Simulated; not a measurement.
# Al_H (+1) in a 64-atom cell of AlH3 (Fd-3m), part 2 of 2

How does the lattice of AlH3 (Fd-3m) respond to Al_H at charge +1, and which states lie at the filling edge? The model is a cell of 64 host atoms with 1 H taken out and 1 Al put in.

Plane-wave PAW DFT, PBEsol and r2SCAN; relaxation and single points of a defect supercell at fixed charge in a uniform background.

So far: The structure; Relaxing the atoms, PBEsol.

## Step 3: Levels and charges at this geometry

Level of this step: plane-wave PAW DFT, PBEsol; single point of a charged defect supercell on the structure relaxed with PBEsol.

The relaxed structure is kept and the sampling changed to a 2×2×2 shifted mesh. This run also reports how far each state near the gap is spread, and the spin density at the nuclei.

The sampling is now a 2×2×2 shifted mesh.

The input, qp1_M1.point/input.yaml:

```yaml
crystal:
  checkpoint: "../qp1_M1.relax.run"
  host: checkpoint
total_charge: 1
basis:
  ecutwfc: 420
  xc_grid: 2
hamiltonian:
  xc: pbesol
kpoints:
  mp_grid: { grid: [2, 2, 2], shift: [0.5, 0.5, 0.5] }
magnetization:
  spin_polarized: true
  initial_magnetization: 1
  spin_locking: { lock_magnetization: hard }
scf:
  occupations: { method: fermi_dirac, width: 0.01 }
  max_iter: 80
output:
  forces: true
  eigenvalues: true
  charged_corrections:
    epsilon: 3.61
    static_epsilon: 7.73
    defect_position: [0.5, 0.696701, 0.5]
  eigenstates: { localisation: true }
  populations: true
  efg: {}
checkpoint:
  read: "../qp1_M1.relax.run"
  write: "../qp1_M1.point.run"
  compress: false
  write_wavefunctions: false
  write_every: 100000
```

Command:

```bash
$ dft run input.yaml --threads 4 --pin off --max-ram 7536MiB --backend cpu --events-out ev --progress --plain --runs-dir out
```

Numbers of over 12 decimals in the logs are rounded to 6 here.

The program printed:

```text
[...]
crystal.checkpoint: the structure is that of <dir>, a `relax` run, at its step 12: its result, under pbesol at a charge of 1 e; 64 atoms read, 0 with a starting moment; crystal.structure_sha256 for this input is
[...]
Crystal: 64 atoms, lattice volume = 734.122 Å³
Basis set: ecut = 420 eV, 14363 PW (Γ), exchange–correlation on 128×128×128 points (8 copies of the dense FFT grid, shifted against one another)
Bands: 113, of which v1, the nominal top of the filled ones, is band 49 counted from 1 (48 counted from 0)
Symmetry: 1 space group operations
[...]
k-points: 4 of 8 (time reversal used)
[...]
Stability of the state it starts from, as read at its close in the collinear treatment: not read negative (Ritz values of 1 − χ₀K, real part plus size of imaginary part, from 1.0 to 1.2, by its mixing steps under no symmetry); [...]
Starting moments: Σ|m| = 1 μB on 64 of 64 sites; this step starts from the density that it was given
[...]
iter 1 solved again at ethr=5.46e-6 eV; its pass at ethr=3.10e-3 eV (dr2=5.29e-3 eV) is discarded
[...]
SCF iter   7: F=-9651.317421 eV  HF=-9651.317421 eV  |F-HF|=1.36e-9  |Δ(HF+E_count)|=   1.95e-8  Δρ=1.52e-7 (↑1.34e-7 ↓1.52e-7)  dr2=1.24e-9  dr2_m=2.67e-11  M=1.000 μB ∫|m|=1.060 μB  ethr=2.25e-11  ⟨swp⟩=3.8  Hψ=2161  notcnv=0
SCF 1 converged in 7 iterations: F = -9651.317421 eV  dr2 = 1.24e-9
[...]
SCF converged after 7 iterations
[...]
Magnetization: 1.0000 μB (49.0000 up, 48.0000 down)
Absolute magnetization: 1.0667 μB (∫|ρ↑−ρ↓|, with the PAW one-centre terms)
[...]
Per-site moments (μB) at R_I (Å): [(0.000781573, 0.705903), (0.00140247, 0.698161), (0.00221732, 0.704120), [... 61 left out ...]
Free energy (F): -9651.317421 eV
[...]
Internal energy: -9651.317421 eV  (E = F + TS)
E sigma→0 (E₀):  -9651.317421 eV
Fermi energy:    1.465412 (↑ 2.187565, ↓ 0.852955) eV
[...]
--- Forces (eV/Å), atoms counted from 1 ---
  atom   1  Al     0.00243724     0.00013468     0.00326327
  atom   2  Al    -0.00821498    -0.02730747    -0.00329299
  [... 3 atoms left out ...]
  atom   6  Al     0.01044080     0.00005385     0.01845656
  [... 9 atoms left out ...]
  atom  16  Al    -0.02616283     0.00679270    -0.02787586
  [... 3 atoms left out ...]
  atom  20  H     -0.01257457    -0.00051682    -0.01008483
  [... 3 atoms left out ...]
  atom  24  H      0.02109327     0.01612057    -0.01468053
  [... 7 atoms left out ...]
  atom  32  Al     0.04906116    -0.01910391     0.05048741
  [... 7 atoms left out ...]
  atom  40  H     -0.01489951     0.01439778     0.02020606
  [... 1 atom left out ...]
  atom  42  H     -0.00244645    -0.00234258     0.00242656
  [... 5 atoms left out ...]
  atom  48  H     -0.02754319    -0.01767555     0.01379144
  [... 9 atoms left out ...]
  atom  58  H      0.00477222    -0.00424473     0.00190962
  [... 5 atoms left out ...]
  atom  64  H      0.01306816    -0.01845176    -0.03036286
  max |Σ_I F_I| component: 5.81e-6 eV/Å
--- PAW observables at the nuclei: V_zz in 10²¹ V/m², potentials from the cell's mean, atoms counted from 1 ---
  [... 10 lines on atoms farther from the defect left out ...]
  atom   6  Al V_zz =    -0.496113   η = 0.5606   by run symmetry: allowed
            electrostatic potential = -1221.489922 V   contact ρ = 10041.542229 e/Å³   contact ρ_s (e/Å³): all electrons +1.389190, valence +1.399019
  [... 18 lines on atoms farther from the defect left out ...]
  atom  16  Al V_zz =    +1.071721   η = 0.2901   by run symmetry: allowed
[...]
atom  20  H  V_zz =    +1.179377   η = 0.2657   by run symmetry: allowed
[...]
atom  24  H  V_zz =    +1.249823   η = 0.1626   by run symmetry: allowed
[...]
atom  32  Al V_zz =    -2.345169   η = 0.7118   by run symmetry: allowed
[...]
atom  40  H  V_zz =    +1.249765   η = 0.1625   by run symmetry: allowed
[...]
atom  42  H  V_zz =    +0.618169   η = 0.5208   by run symmetry: allowed
[...]
atom  48  H  V_zz =    +1.099665   η = 0.2554   by run symmetry: allowed
[...]
atom  58  H  V_zz =    +0.620612   η = 0.5174   by run symmetry: allowed
[...]
atom  64  H  V_zz =    +1.100454   η = 0.2554   by run symmetry: allowed
[...]
--- Charged-cell corrections in eV (Makov–Payne, q = +1.000 e, ε = 3.610 of the electrons, 7.730 with the ions) ---
[...]
E_corr1          = +0.627283  (monopole, q²α_M/2εL)
  F Makov-Payne    = n/a  (the rows are of the electrons' constant alone; dft place-levels tells what screens the charge)
[...]
--- Band table (eV; the first three rows and the last of 8) ---
[...]
[... further k-points left out ...]
--- Löwdin populations: 64 sites ---
  site symbol       q [e]    m [muB]
     0     Al      2.2900     0.0057
     1     Al      2.3001     0.0189
  [... 3 atoms left out ...]
     5     Al      2.3537     0.1675
  [... 9 atoms left out ...]
    15     Al      2.4348     0.1416
  [... 3 atoms left out ...]
    19      H      1.1819     0.0169
  [... 3 atoms left out ...]
    23      H      1.1939     0.0171
  [... 7 atoms left out ...]
    31     Al      2.6491     0.3352
  [... 7 atoms left out ...]
    39      H      1.1939     0.0171
  [... 1 atom left out ...]
    41      H      1.1610     0.0087
  [... 5 atoms left out ...]
    47      H      1.1812     0.0065
  [... 9 atoms left out ...]
    57      H      1.1611     0.0086
  [... 5 atoms left out ...]
    63      H      1.1812     0.0065
  spilling = 0.013835 (of n_electrons = 97.000000)
```

The job ended after 45 s (4 threads of Arm Neoverse V1, shared host; peak memory 2 GiB).

In the SCF lines HF is the Harris–Foulkes energy and dr2 the Hartree energy of the density residual, in eV; the loop may stop once dr2 is under the threshold and the program's other checks hold. Hψ counts applications of the Hamiltonian.

Under PBEsol at a 2×2×2 shifted mesh the largest force component on this structure is 0.05 eV/Å.

States next to the filling edge at the first k-point, on the run's own zero (eigenstates.tsv). The participation number counts the atoms that a state is spread over, of 64; bands count from 0.

```csv
spin,band,energy (eV),occupation,participation,largest share on,share
down,42,-1.174,1.00,37.3,H30,0.07
down,43,-0.908,1.00,38.0,H30,0.07
down,44,-0.861,1.00,37.3,H38,0.05
down,45,-0.567,1.00,32.7,H53,0.06
down,46,-0.415,1.00,37.8,H60,0.04
down,47,-0.018,1.00,7.2,Al32,0.35
down,48,1.715,0.00,13.7,Al32,0.20
down,49,3.369,0.00,38.9,Al32,0.09
down,50,3.407,0.00,47.9,Al13,0.04
down,51,3.506,0.00,53.9,Al16,0.04
down,52,3.615,0.00,25.7,Al32,0.14
up,43,-0.944,1.00,38.4,H30,0.07
up,44,-0.880,1.00,37.4,H38,0.05
up,45,-0.629,1.00,31.2,Al32,0.08
up,46,-0.432,1.00,37.6,H60,0.04
up,47,-0.186,1.00,10.8,Al32,0.28
up,48,1.146,1.00,12.7,Al32,0.21
up,49,3.287,0.00,33.0,Al32,0.10
up,50,3.363,0.00,45.0,Al32,0.06
up,51,3.424,0.00,51.9,Al16,0.05
up,52,3.536,0.00,23.4,Al32,0.15
up,53,3.659,0.00,40.2,Al6,0.07
```

Under PBEsol at the first k-point of a 2×2×2 shifted mesh, the highest filled state is spin up, spread over 13 of 64 atoms, and the lowest empty one, 0.57 eV above it, is spin down, spread over 14 of 64 atoms.

Valence electrons by atom (Löwdin), nearest atoms first, with the excess over far atoms of the same element, which can also hold differences between inequivalent host sites (the log counts sites from 0):

| atom | distance from the centre (Å) | electrons | excess |
| --- | --- | --- | --- |
| Al32 | 1.65 | 2.649 | 0.355 |
| Al16 | 1.68 | 2.435 | 0.141 |
| Al6 | 1.90 | 2.354 | 0.060 |
| H58 | 2.19 | 1.161 | -0.033 |
| H42 | 2.19 | 1.161 | -0.033 |
| H48 | 2.32 | 1.181 | -0.013 |
| H64 | 2.32 | 1.181 | -0.013 |
| H40 | 2.42 | 1.194 | 0.000 |

The largest moments in the atoms' spheres: Al32 0.04, H50 0.02, Al6 0.01, H40 0.01, H24 0.01, H34 0.01 μB.

Isotropic hyperfine couplings from the contact spin densities (Fermi contact term with core polarisation, no dipolar part), the largest:

```csv
atom,isotope,distance from the centre (Å),contact spin density (e/Å³),A (MHz)
Al32,27Al,1.65,1.65,284.6
Al6,27Al,1.90,1.39,240.0
Al16,27Al,1.68,0.854,147.6
H50,1H,3.64,0.0642,42.5
H34,1H,2.66,0.0458,30.3
H20,1H,2.65,0.0457,30.3
H40,1H,2.42,0.0454,30.1
H24,1H,2.43,0.0452,30.0
Al3,27Al,3.38,0.166,28.7
Al9,27Al,3.39,0.166,28.7
```

## Step 4: Single point, r2SCAN

r2SCAN on the same structure is run to see how far the result rests on the functional, though not on the errors that semilocal functionals share; the sampling changes too, to one point at (¼, ¼, ¼), so differences hold both changes.

The sampling is now one point at (¼, ¼, ¼).

The input, qp1_M1.r2scan/input.yaml:

```yaml
crystal:
  checkpoint: "../qp1_M1.relax.run"
  host: checkpoint
total_charge: 1
basis:
  ecutwfc: 500
  xc_grid: 2
hamiltonian:
  xc: r2scan
kpoints:
  mp_grid: { grid: [1, 1, 1], shift: [0.25, 0.25, 0.25] }
magnetization:
  spin_polarized: true
  initial_magnetization: 1
  spin_locking: { lock_magnetization: hard }
scf:
  occupations: { method: fermi_dirac, width: 0.01 }
  max_iter: 80
output:
  forces: true
  eigenvalues: true
  charged_corrections:
    epsilon: 3.61
    static_epsilon: 7.73
    defect_position: [0.5, 0.696701, 0.5]
checkpoint:
  write: "../qp1_M1.r2scan.run"
  compress: false
  write_wavefunctions: false
  write_every: 100000
```

The program printed:

```text
[...]
Warning: This run holds its total moment fixed (magnetization.spin_locking.lock_magnetization: hard) and mixes its density by anderson or broyden (scf.mixing.algorithm, typed or taken by auto). [...]
[...]
Crystal: 64 atoms, lattice volume = 734.122 Å³
Basis set: ecut = 500 eV, 18805 PW (Γ), exchange–correlation on 144×144×144 points (8 copies of the dense FFT grid, shifted against one another)
Bands: 113, of which v1, the nominal top of the filled ones, is band 49 counted from 1 (48 counted from 0)
Symmetry: 1 space group operations
[...]
k-points: 1
[...]
Starting moments: Σ|m| = 1 μB on 64 of 64 sites
[...]
atom   2  Al    -0.05918594    -0.00466931    -0.04133501
  [... 3 atoms left out ...]
  atom   6  Al    -0.09326279    -0.12025706    -0.08485692
  [... 9 atoms left out ...]
  atom  16  Al     0.07283550    -0.06364577     0.07099073
  [... 3 atoms left out ...]
  atom  20  H     -0.07798213     0.03539887     0.14734633
  [... 3 atoms left out ...]
  atom  24  H      0.02807326    -0.00405812    -0.11915146
  [... 7 atoms left out ...]
  atom  32  Al    -0.01488760    -0.15049679    -0.01308122
  [... 7 atoms left out ...]
  atom  40  H     -0.11926188    -0.00619815     0.02728406
  [... 1 atom left out ...]
  atom  42  H      0.03700933     0.02447417    -0.08135105
  [... 5 atoms left out ...]
  atom  48  H      0.00944097    -0.02694887     0.15326426
  [... 9 atoms left out ...]
  atom  58  H     -0.07894130     0.02254177     0.04139306
  [... 5 atoms left out ...]
  atom  64  H      0.15256348    -0.02768451     0.00598353
  max |Σ_I F_I| component: 2.08e-3 eV/Å
[...]
E_corr1          = +0.627283  (monopole, q²α_M/2εL)
[...]
--- Band table (eV) ---
[...]
[key lines of the parts left out:]
SCF converged after 15 iterations
Magnetization: 1.0000 μB (49.0000 up, 48.0000 down)
Free energy (F): -9938.812342 eV
Fermi energy:    1.496556 (↑ 2.259101, ↓ 0.967590) eV
```

Wall time 35 s (4 threads); peak memory 1.7 GiB; 2.3 min of CPU time.

Under r2SCAN at one point at (¼, ¼, ¼) the largest force component on this structure is 0.18 eV/Å, so it isn't at rest in these settings. Filled and empty levels lie 1.15 eV apart, against 0.57 eV under PBEsol at the same k-points.

The largest moments in the atoms' spheres: Al32 0.04, H50 0.02, Al6 0.02, H40 0.01, H24 0.01, H34 0.01 μB.

## Step 5: Outcome

| Property | Result |
| --- | --- |
| charge | +1 |
| total moment | 1.00 μB, locked in the input |
| energy gained in the first finished relaxation of this state as set up | 11.54 eV, from the randomly displaced start |
| largest displacement from the ideal sites (PBEsol) | 1.65 Å |
| neighbours of Al32 (PBEsol) | H 1.98, H 1.98, H 2.40, H 2.59, H 2.60, Al 2.69 Å |
| move of Al32 off its site | 1.65 Å |
| highest filled state at the first k-point | spin up, spread over 13 of 64 atoms |
| lowest empty state at the first k-point | 0.57 eV above it, spin down, spread over 14 of 64 atoms |
| largest contact hyperfine coupling | 285 MHz (27Al, Al32) |

**Reading.** At charge +1 the cell relaxes by 11.54 eV from its start (a figure that depends in part on that start) in its first finished relaxation; after the last one (PBEsol) atoms stand up to 1.65 Å from the ideal sites; at the first k-point the highest filled state is spread over 13 of 64 atoms and the lowest empty one lies 0.57 eV above it. The energy fell by 11.544 eV from the randomly displaced start; against the sites as typed, Al32 ends farthest off, by 1.65 Å, once the mean shift is taken out. Al32 ends 1.65 Å from where it was put, so the defect's name tells the start alone. Keep in mind: PBEsol makes the gap too small and tends to spread out bound carriers.

[Logs are printed without paths, hosts, clocks, repeated set-up lines and the standing remarks that a program may print on its own settings, such as how far it seeks lower states.]

[Hosts, paths, dates, database ids (printed as entryN), source tags and the programs' standing remarks are cut or masked in the printed files.]

[A defect's name tells the site on which it was built; relaxed atoms can leave that site.]

[For some hosts the program warned that the k-mesh of the response run may be too coarse for force constants and the static dielectric constant; such warnings are not shown here.]
